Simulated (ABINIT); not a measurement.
**A GW chain in ABINIT: Te2W (P6_3/mmc)**

Aim: the G0W0 gap of Te2W (P6_3/mmc) on PBEsol, step by step.

Program: ABINIT 10.8.3. Level of theory: PBEsol and many-body steps on it, plane waves. Results are calculated unless marked as measured.

## (1) The structure

It takes space group P6_3/mmc (No. 194, hexagonal). Conventional cell: a = 3.562 Å, b = 3.562 Å, c = 14.847 Å, α = 90.00°, β = 90.00°, γ = 120.00°. Te has 3 W at 2.73 Å nearest. W has 6 Te at 2.73 Å nearest. Farther neighbours and most contacts between anions are not listed.

The cell and positions are those that the Materials Project relaxed with its own functionals (PBE, PBE+U or r2SCAN), kept fixed. Spin-orbit coupling is left out unless a step names it.

## (2) Ground state

This step: ABINIT 10.8.3; DFT, PBEsol, plane waves, norm-conserving pseudopotentials.

The ground-state density comes first.

run.abi

```
acell 3*1.0 Angstrom
rprim 
  3.561546647824 -0.000000000006 0.000000000000
  -1.780773323907 3.084389873782 0.000000000000
  0.000000000000 0.000000000000 14.847225700000
ntypat 2
znucl 52 74
natom 6
typat 1 1 1 1 2 2
xred 
  0.333333333333 0.666666666667 0.870815100000
  0.666666666667 0.333333333333 0.129184900000
  0.666666666667 0.333333333333 0.370815100000
  0.333333333333 0.666666666667 0.629184900000
  0.333333333333 0.666666666667 0.250000000000
  0.666666666667 0.333333333333 0.750000000000
pp_dirpath "pseudos"
pseudos "Te.upf, W.upf"
ecut 58
ngkpt 6 6 1
nshiftk 1
shiftk 0 0 0
kptopt 1
chksymbreak 0
nband 69
occopt 1
tolvrs 1e-08
nstep 60
prtwf 0
optforces 0
optstress 0
indata_prefix "in"
outdata_prefix "out"
tmpdata_prefix "tmp"
```

Launch:

```bash
OMP_NUM_THREADS=1 mpirun -n 4 abinit run.abi > log
```

Numbers of over 12 decimals in the logs are rounded to 6 here.

Log:

```text
.Version 10.8.3 of ABINIT. v10.8.2 released Aug 2026.

 Symmetries : space group P6_3/m m c (#194); Bravais hP (primitive hexag.)
================================================================================
 Values of the parameters that define the memory need of the present run
     intxc =       0    ionmov =       0      iscf =       7    lmnmax =       8
     lnmax =       8     mgfft =     200  mpssoang =       4    mqgrid =    9619
     natom =       6  nloc_mem =       1    nspden =       1   nspinor =       1
    nsppol =       1      nsym =      24    n1xccc =    2501    ntypat =       2
    occopt =       1   xclevel =       2
-    mband =          69        mffmem =           1         mkmem =           2
       mpw =       23266          nfft =      460800          nkpt =           7
================================================================================
  Rough estimation (10% accuracy) of disk space for files :
================================================================================

--------------------------------------------------------------------------------
------------- Echo of variables that govern the present computation ------------
--------------------------------------------------------------------------------
 -outvars: echo values of preprocessed input variables --------
            acell      1.8897261259E+00  1.8897261259E+00  1.8897261259E+00 Bohr

      chksymbreak           0
             ecut      5.80000000E+01 Hartree
-          fftalg         312

              ixc     -116133
              kpt      0.00000000E+00  0.00000000E+00  0.00000000E+00
                       1.66666667E-01  0.00000000E+00  0.00000000E+00
                       3.33333333E-01  0.00000000E+00  0.00000000E+00
                       5.00000000E-01  0.00000000E+00  0.00000000E+00
                       1.66666667E-01  1.66666667E-01  0.00000000E+00
                       3.33333333E-01  1.66666667E-01  0.00000000E+00
                       3.33333333E-01  3.33333333E-01  0.00000000E+00
         kptrlatt        6    0    0      0    6    0      0    0    1
          kptrlen      2.80571903E+01
P           mkmem           2
            natom           6
            nband          69
            ngfft          48      48     200
             nkpt           7
            nstep          60
             nsym          24
           ntypat           2
              occ      2.000000  2.000000  2.000000  2.000000  2.000000  2.000000
                       2.000000  2.000000  2.000000  2.000000  2.000000  2.000000
                       2.000000  2.000000  2.000000  2.000000  2.000000  2.000000
                       2.000000  2.000000  2.000000  2.000000  2.000000  2.000000
                       2.000000  2.000000  2.000000  2.000000  2.000000  2.000000
                       2.000000  2.000000  2.000000  2.000000  2.000000  2.000000
                       2.000000  2.000000  2.000000  2.000000  2.000000  2.000000
                       2.000000  2.000000  2.000000  2.000000  2.000000  2.000000
                       2.000000  2.000000  2.000000  2.000000  2.000000  2.000000
                       2.000000  2.000000  2.000000  2.000000  2.000000  2.000000
                       2.000000  2.000000  0.000000  0.000000  0.000000  0.000000
                       0.000000  0.000000  0.000000
        optforces           0
        optstress           0
            prtwf           0
            rprim      3.5615466478E+00 -6.0000000000E-12  0.0000000000E+00
                      -1.7807733239E+00  3.0843898738E+00  0.0000000000E+00
                       0.0000000000E+00  0.0000000000E+00  1.4847225700E+01
          spgroup         194

           tolvrs      1.00000000E-08

             xred      3.3333333333E-01  6.6666666667E-01  8.7081510000E-01
                       6.6666666667E-01  3.3333333333E-01  1.2918490000E-01
[...]
znucl       52.00000   74.00000

================================================================================

 chkinp: Checking input parameters for consistency.

================================================================================
== DATASET  1 ==================================================================
-   mpi_nproc: 4, omp_nthreads: 1 (-1 if OMP is not activated)

--- !DatasetInfo
iteration_state: {dtset: 1, }
dimensions: {natom: 6, nkpt: 7, mband: 69, nsppol: 1, nspinor: 1, nspden: 1, mpw: 23266, }
cutoff_energies: {ecut:  58.0, pawecutdg:  -1.0, }
electrons: {nelect:   1.24000000E+02, charge:   0.00000000E+00, occopt:   1.00000000E+00, tsmear:   1.00000000E-02, }

 Real(R)+Recip(G) space primitive vectors, cartesian coordinates (Bohr,Bohr^-1):
 R(1)=  6.7303477  0.0000000  0.0000000  G(1)=  0.1485807  0.0857831  0.0000000
 R(2)= -3.3651739  5.8286521  0.0000000  G(2)=  0.0000000  0.1715663  0.0000000
 R(3)=  0.0000000  0.0000000 28.0571903  G(3)=  0.0000000  0.0000000  0.0356415
 Unit cell volume ucvol=  1.1006515E+03 bohr^3
 Angles (23,13,12)=  9.00000000E+01  9.00000000E+01  1.20000000E+02 degrees

 getcut: wavevector=  0.0000  0.0000  0.0000  ngfft=  48  48 200
         ecut(hartree)=     58.000   => boxcut(ratio)=   2.07925

--- Pseudopotential description ------------------------------------------------
- Te Generated using ONCVPSP code by D. R. Hamann
[...]
--- l  ekb(1:nproj) -->
[...]
pspatm: atomic psp has been read  and splines computed

- W Generated using ONCVPSP code by D. R. Hamann
- 74.00000  14.00000  180301                  znucl, zion, pspdat
12 -116133 3 -1 1396                          pspcod,pspxc,lmax,lloc,mmax
     nproj     2     2     2     2
  pspatm : epsatm=   11.51367016
         --- l  ekb(1:nproj) -->
[...]
pspatm: atomic psp has been read  and splines computed

   1.73774247E+04                                ecore*ucvol(ha*bohr**3)
--------------------------------------------------------------------------------

_setup2: Arith. and geom. avg. npw (full set) are   23220.861   23220.833

================================================================================

--- !BeginCycle
iteration_state: {dtset: 1, }
solver: {iscf: 7, nstep: 60, nline: 4, wfoptalg: 0, }
tolerances: {tolvrs: 1.00E-08, }

     iter   Etot(hartree)      deltaE(h)  residm     vres2
 ETOT  1  -1272.4112376071    -1.272E+03 1.494E+00 1.409E+03
 ETOT  2  -1275.3379421470    -2.927E+00 1.096E-01 9.822E+02
 ETOT  3  -1275.3602440239    -2.230E-02 8.900E-02 4.931E+01
 ETOT  4  -1275.3583507240     1.893E-03 1.603E-02 2.048E+02
 ETOT  5  -1275.3627241834    -4.373E-03 5.439E-03 2.187E+00
 ETOT  6  -1275.3628513463    -1.272E-04 2.309E-03 2.161E-01
 ETOT  7  -1275.3628593328    -7.986E-06 8.278E-04 5.433E-03
 ETOT  8  -1275.3628594766    -1.438E-07 1.164E-03 6.539E-04
 ETOT  9  -1275.3628594974    -2.083E-08 5.889E-04 3.865E-06
 ETOT 10  -1275.3628594976    -2.162E-10 7.215E-04 4.302E-07
 ETOT 11  -1275.3628594978    -1.965E-10 5.346E-04 7.182E-08
 ETOT 12  -1275.3628594979    -3.820E-11 4.370E-04 6.268E-09

 At SCF step   12       vres2   =  6.27E-09 < tolvrs=  1.00E-08 =>converged.

--- !ResultsGS
iteration_state: {dtset: 1, }
comment   : Summary of ground state results
lattice_vectors:
- [  6.7303477,  -0.0000000,   0.0000000, ]
- [ -3.3651739,   5.8286521,   0.0000000, ]
- [  0.0000000,   0.0000000,  28.0571903, ]
lattice_lengths: [   6.73035,    6.73035,   28.05719, ]
lattice_angles: [ 90.000,  90.000, 120.000, ] # degrees, (23, 13, 12)
lattice_volume:   1.1006515E+03
convergence: {deltae: -3.820E-11, res2:  6.268E-09, residm:  4.370E-04, diffor:  0.000E+00, }
etotal    :  -1.27536286E+03
entropy   :   0.00000000E+00
fermie    :   3.34608791E-01
cartesian_stress_tensor: null
pressure_GPa: null
xred      :
- [  3.3333E-01,   6.6667E-01,   8.7082E-01, Te]
- [  6.6667E-01,   3.3333E-01,   1.2918E-01, Te]
- [  6.6667E-01,   3.3333E-01,   3.7082E-01, Te]
- [  3.3333E-01,   6.6667E-01,   6.2918E-01, Te]
- [  3.3333E-01,   6.6667E-01,   2.5000E-01,  W]
- [  6.6667E-01,   3.3333E-01,   7.5000E-01,  W]
cartesian_forces: null
force_length_stats: {min: null, max: null, mean: null, }

 Integrated electronic density in atomic spheres:
 ------------------------------------------------
 Atom  Sphere_radius  Integrated_density
[...]
================================================================================

 ----iterations are completed or convergence reached----

 Mean square residual over all n,k,spin=   22.968E-07; max=  43.699E-05
 reduced coordinates (array xred) for    6 atoms
[...]
0.666666666667      0.333333333333      0.129184900000
       0.666666666667      0.333333333333      0.370815100000
       0.333333333333      0.666666666667      0.629184900000
       0.333333333333      0.666666666667      0.250000000000
       0.666666666667      0.333333333333      0.750000000000
 rms dE/dt=  0.0000E+00; max dE/dt=  0.0000E+00; dE/dt below (all hartree)
    1       0.000000000000      0.000000000000      0.000000000000
    2       0.000000000000      0.000000000000      0.000000000000
    3       0.000000000000      0.000000000000      0.000000000000
    4       0.000000000000      0.000000000000      0.000000000000
    5       0.000000000000      0.000000000000      0.000000000000
    6       0.000000000000      0.000000000000      0.000000000000

 cartesian coordinates (angstrom) at end:
    1      3.33e-12     2.056260    12.929188
    2      1.780773     1.028130     1.918037
    3      1.780773     1.028130     5.505575
    4      3.33e-12     2.056260     9.341650
    5      3.33e-12     2.056260     3.711806
    6      1.780773     1.028130    11.135419
 length scales=  1.889726125908  1.889726125908  1.889726125908 bohr
              =  1.000000000000  1.000000000000  1.000000000000 angstroms
 prteigrs : about to open file out_EIG
 Fermi (or HOMO) energy (hartree) =   0.33461   Average Vxc (hartree)=  -0.39700
 Eigenvalues (hartree) for nkpt=   7  k points:
 kpt#   1, nband= 69, wtk=  0.02778, kpt=  0.0000  0.0000  0.0000 (reduced coord)
  -5.51115   -5.51115   -5.51115   -5.51115   -3.67792   -3.67792   -3.67792   -3.67792
  -3.67792   -3.67792   -3.67792   -3.67792   -3.67575   -3.67575   -3.67575   -3.67574
  -2.38503   -2.38503   -1.06929   -1.06929   -1.06872   -1.06872   -1.06872   -1.06872
  -1.01039   -1.01039   -1.01039   -1.01039   -1.00996   -1.00996   -1.00996   -1.00996
  -1.00841   -1.00841   -1.00840   -1.00840   -1.00812   -1.00811   -1.00798   -1.00798
  -1.00797   -1.00797   -1.00775   -1.00773   -0.14927   -0.14500   -0.10646   -0.09844
   0.11312    0.14019    0.23166    0.26274    0.26274    0.26299    0.26299    0.29685
   0.29685    0.29749    0.29749    0.30019    0.30341    0.33169    0.44330    0.44335
   0.44506    0.44693    0.45272    0.45537    0.45700
 prteigrs : prtvol=0 or 1, do not print more k-points.

--- !EnergyTerms
iteration_state     : {dtset: 1, }
comment             : Components of total free energy in Hartree
kinetic             :  4.18891148143222E+02
hartree             :  4.43990085664165E+02
xc                  : -1.79465418253632E+02
Ewald energy        : -6.18127694603474E+02
psp_core            :  1.57883082141532E+01
local_psp           : -1.32007145633592E+03
non_local_psp       : -3.63678323263757E+01
total_energy        : -1.27536285949786E+03
total_energy_eV     : -3.47043913735750E+04
band_energy         : -1.89187832363169E+02

== END DATASET(S) ==============================================================
================================================================================

 -outvars: echo values of variables after computation  --------
           etotal     -1.2753628595E+03
            nband          69
             nkpt           7
          spgroup         194
 [... the other variables as echoed above ...]

 Calculation completed.
```

The job ended after 4.2 min (4 MPI ranks of Intel Xeon Platinum 8488C (Sapphire Rapids), shared host; peak memory 0.99 GiB; 17 min of CPU time).

This step gave:

| Item | Value |
| --- | --- |
| total energy | -34704.3914 eV |
| gap | 0.9402 eV |
| k of the valence top | 0.3333, 0.3333, 0 |
| k of the conduction bottom | 0.3333, 0.3333, 0 |
| least direct gap | 0.9402 eV |

The gap is direct, at (0.333, 0.333, 0.000).

## (3) Empty states on the mesh, 3×3×1 mesh, 203 bands

The sums over transitions need many empty states on a uniform mesh; this step solves for them.

Changes to run.abi since step 2:

```diff
@@ -19,3 +19,3 @@
 ecut 58
-ngkpt 6 6 1
+ngkpt 3 3 1
 nshiftk 1
@@ -24,9 +24,10 @@
 chksymbreak 0
-nband 69
-occopt 1
-tolvrs 1e-08
+iscf -2
+irdden 1
+istwfk *1
+nband 203
+nbdbuf 18
+tolwfr 1e-09
 nstep 60
-prtwf 0
-optforces 0
-optstress 0
+prtvol 0
 indata_prefix "in"
```

Launch:

```bash
OMP_NUM_THREADS=1 mpirun -n 3 abinit run.abi > log
```

Log:

```text
.Version 10.8.3 of ABINIT. v10.8.2 released Aug 2026.

 Symmetries : space group P6_3/m m c (#194); Bravais hP (primitive hexag.)
[... echo of the input left out ...]
== DATASET  1 ==================================================================
-   mpi_nproc: 3, omp_nthreads: 1 (-1 if OMP is not activated)

--- !DatasetInfo
iteration_state: {dtset: 1, }
dimensions: {natom: 6, nkpt: 3, mband: 203, nsppol: 1, nspinor: 1, nspden: 1, mpw: 23257, }
cutoff_energies: {ecut:  58.0, pawecutdg:  -1.0, }
electrons: {nelect:   1.24000000E+02, charge:   0.00000000E+00, occopt:   1.00000000E+00, tsmear:   1.00000000E-02, }

 Real(R)+Recip(G) space primitive vectors, cartesian coordinates (Bohr,Bohr^-1):
 R(1)=  6.7303477  0.0000000  0.0000000  G(1)=  0.1485807  0.0857831  0.0000000
 R(2)= -3.3651739  5.8286521  0.0000000  G(2)=  0.0000000  0.1715663  0.0000000
 R(3)=  0.0000000  0.0000000 28.0571903  G(3)=  0.0000000  0.0000000  0.0356415
 Unit cell volume ucvol=  1.1006515E+03 bohr^3
 Angles (23,13,12)=  9.00000000E+01  9.00000000E+01  1.20000000E+02 degrees

 getcut: wavevector=  0.0000  0.0000  0.0000  ngfft=  48  48 200
         ecut(hartree)=     58.000   => boxcut(ratio)=   2.07925

--- Pseudopotential description ------------------------------------------------
- Te Generated using ONCVPSP code by D. R. Hamann
- 52.00000  24.00000  180301                  znucl, zion, pspdat
12 -116133 2 -1 1294                          pspcod,pspxc,lmax,lloc,mmax
     nproj     2     2     2     0
  pspatm : epsatm=   29.27829527
         --- l  ekb(1:nproj) -->
             0    9.086340   -0.385570
             1    3.231188   -0.744273
             2   -3.392387   -0.991519
 pspatm: atomic psp has been read  and splines computed

- W Generated using ONCVPSP code by D. R. Hamann
- 74.00000  14.00000  180301                  znucl, zion, pspdat
12 -116133 3 -1 1396                          pspcod,pspxc,lmax,lloc,mmax
     nproj     2     2     2     2
  pspatm : epsatm=   11.51367016
         --- l  ekb(1:nproj) -->
[...]
pspatm: atomic psp has been read  and splines computed

--------------------------------------------------------------------------------

================================================================================
 prteigrs : about to open file out_EIG
 Non-SCF case, kpt    1 (  0.00000  0.00000  0.00000), residuals and eigenvalues=
  2.78E-10  2.83E-10  3.06E-10  3.02E-10  5.09E-10  3.10E-10  2.98E-10  6.40E-10
  4.81E-10  2.97E-10  3.10E-10  7.10E-10  2.00E-10  2.82E-10  2.00E-10  2.99E-10
  4.45E-10  3.38E-10  2.30E-10  2.02E-10  2.87E-10  4.53E-10  1.01E-10  1.92E-10
[...]
-5.5111E+00 -5.5111E+00 -5.5111E+00 -5.5111E+00 -3.6779E+00 -3.6779E+00
 -3.6779E+00 -3.6779E+00 -3.6779E+00 -3.6779E+00 -3.6779E+00 -3.6779E+00
 -3.6757E+00 -3.6757E+00 -3.6757E+00 -3.6757E+00 -2.3850E+00 -2.3850E+00
[...]
1.8453E+00  1.8527E+00  1.8697E+00  1.8697E+00  1.8703E+00  1.8911E+00
  1.8947E+00  1.8947E+00  1.9041E+00  1.9344E+00  1.9344E+00  1.9492E+00
  1.9492E+00  1.9534E+00  1.9628E+00  1.9647E+00  1.9759E+00
 prteigrs : prtvol=0 or 1, do not print more k-points.

--- !ResultsGS
iteration_state: {dtset: 1, }
comment   : Summary of ground state results
lattice_vectors:
- [  6.7303477,  -0.0000000,   0.0000000, ]
- [ -3.3651739,   5.8286521,   0.0000000, ]
- [  0.0000000,   0.0000000,  28.0571903, ]
lattice_lengths: [   6.73035,    6.73035,   28.05719, ]
lattice_angles: [ 90.000,  90.000, 120.000, ] # degrees, (23, 13, 12)
lattice_volume:   1.1006515E+03
convergence: {deltae:  0.000E+00, res2:  0.000E+00, residm:  9.996E-10, diffor:  0.000E+00, }
etotal    :  -1.27536286E+03
entropy   :   0.00000000E+00
fermie    :   3.34608791E-01
cartesian_stress_tensor: null
pressure_GPa: null
xred      :
- [  3.3333E-01,   6.6667E-01,   8.7082E-01, Te]
- [  6.6667E-01,   3.3333E-01,   1.2918E-01, Te]
- [  6.6667E-01,   3.3333E-01,   3.7082E-01, Te]
- [  3.3333E-01,   6.6667E-01,   6.2918E-01, Te]
- [  3.3333E-01,   6.6667E-01,   2.5000E-01,  W]
- [  6.6667E-01,   3.3333E-01,   7.5000E-01,  W]
cartesian_forces: null
force_length_stats: {min: null, max: null, mean: null, }

 Integrated electronic density in atomic spheres:
 ------------------------------------------------
 Atom  Sphere_radius  Integrated_density
[...]
================================================================================

 ----iterations are completed or convergence reached----

 Mean square residual over all n,k,spin=   47.049E-11; max=  99.957E-11
 reduced coordinates (array xred) for    6 atoms
[...]
0.666666666667      0.333333333333      0.750000000000

 cartesian coordinates (angstrom) at end:
    1      3.33e-12     2.056260    12.929188
    2      1.780773     1.028130     1.918037
    3      1.780773     1.028130     5.505575
    4      3.33e-12     2.056260     9.341650
    5      3.33e-12     2.056260     3.711806
    6      1.780773     1.028130    11.135419
 length scales=  1.889726125908  1.889726125908  1.889726125908 bohr
              =  1.000000000000  1.000000000000  1.000000000000 angstroms
 prteigrs : about to open file out_EIG
 Eigenvalues (hartree) for nkpt=   3  k points:
 kpt#   1, nband=203, wtk=  0.11111, kpt=  0.0000  0.0000  0.0000 (reduced coord)
[...]
1.84501    1.84501    1.84526    1.85267    1.86967    1.86967    1.87031    1.89106
   1.89469    1.89469    1.90406    1.93441    1.93441    1.94919    1.94923    1.95338
   1.96282    1.96470    1.97590
 prteigrs : prtvol=0 or 1, do not print more k-points.

== END DATASET(S) ==============================================================
================================================================================

 -outvars: echo values of variables after computation  --------
            nband         203
             nkpt           3
          spgroup         194
 [... the other variables as echoed above ...]

 Calculation completed.
```

It took 5.5 min on 3 MPI ranks; peak memory 0.65 GiB.

Numbers from this step:

```
gap                                                           : 0.9402 eV
k of the valence top                                          : 0.3333, 0.3333, 0
k of the conduction bottom                                    : 0.3333, 0.3333, 0
least direct gap                                              : 0.9402 eV
k points computed                                             : 3
lowest point of the top converged band, above the valence top : 39.61 eV
```

On this mesh the gap is 0.940 eV.

[end of part 1 of 2]

[Paths, hosts, dates, memory and timing lines, banners, echoed tables and standing remarks are left out of the program output.]

[Logs are printed without paths, hosts, clocks, repeated set-up lines and the standing remarks that a program may print on its own settings, such as how far it seeks lower states.]

[Runs of the session that timed out or met a known fault of the program may be left out.]

[Hosts, paths, dates, database ids (printed as entryN), source tags and the programs' standing remarks are cut or masked in the printed files.]

[G0W0 gaps are taken among the corrected bands and points alone; a level outside them can change the order at an edge.]

[Where the unnamed code stands beside ABINIT at settings called matched, ABINIT's density can come from a denser mesh and the files from another edition; pairs whose starting gaps differed by over 0.03 eV were left out, so agreement reads better than it is.]
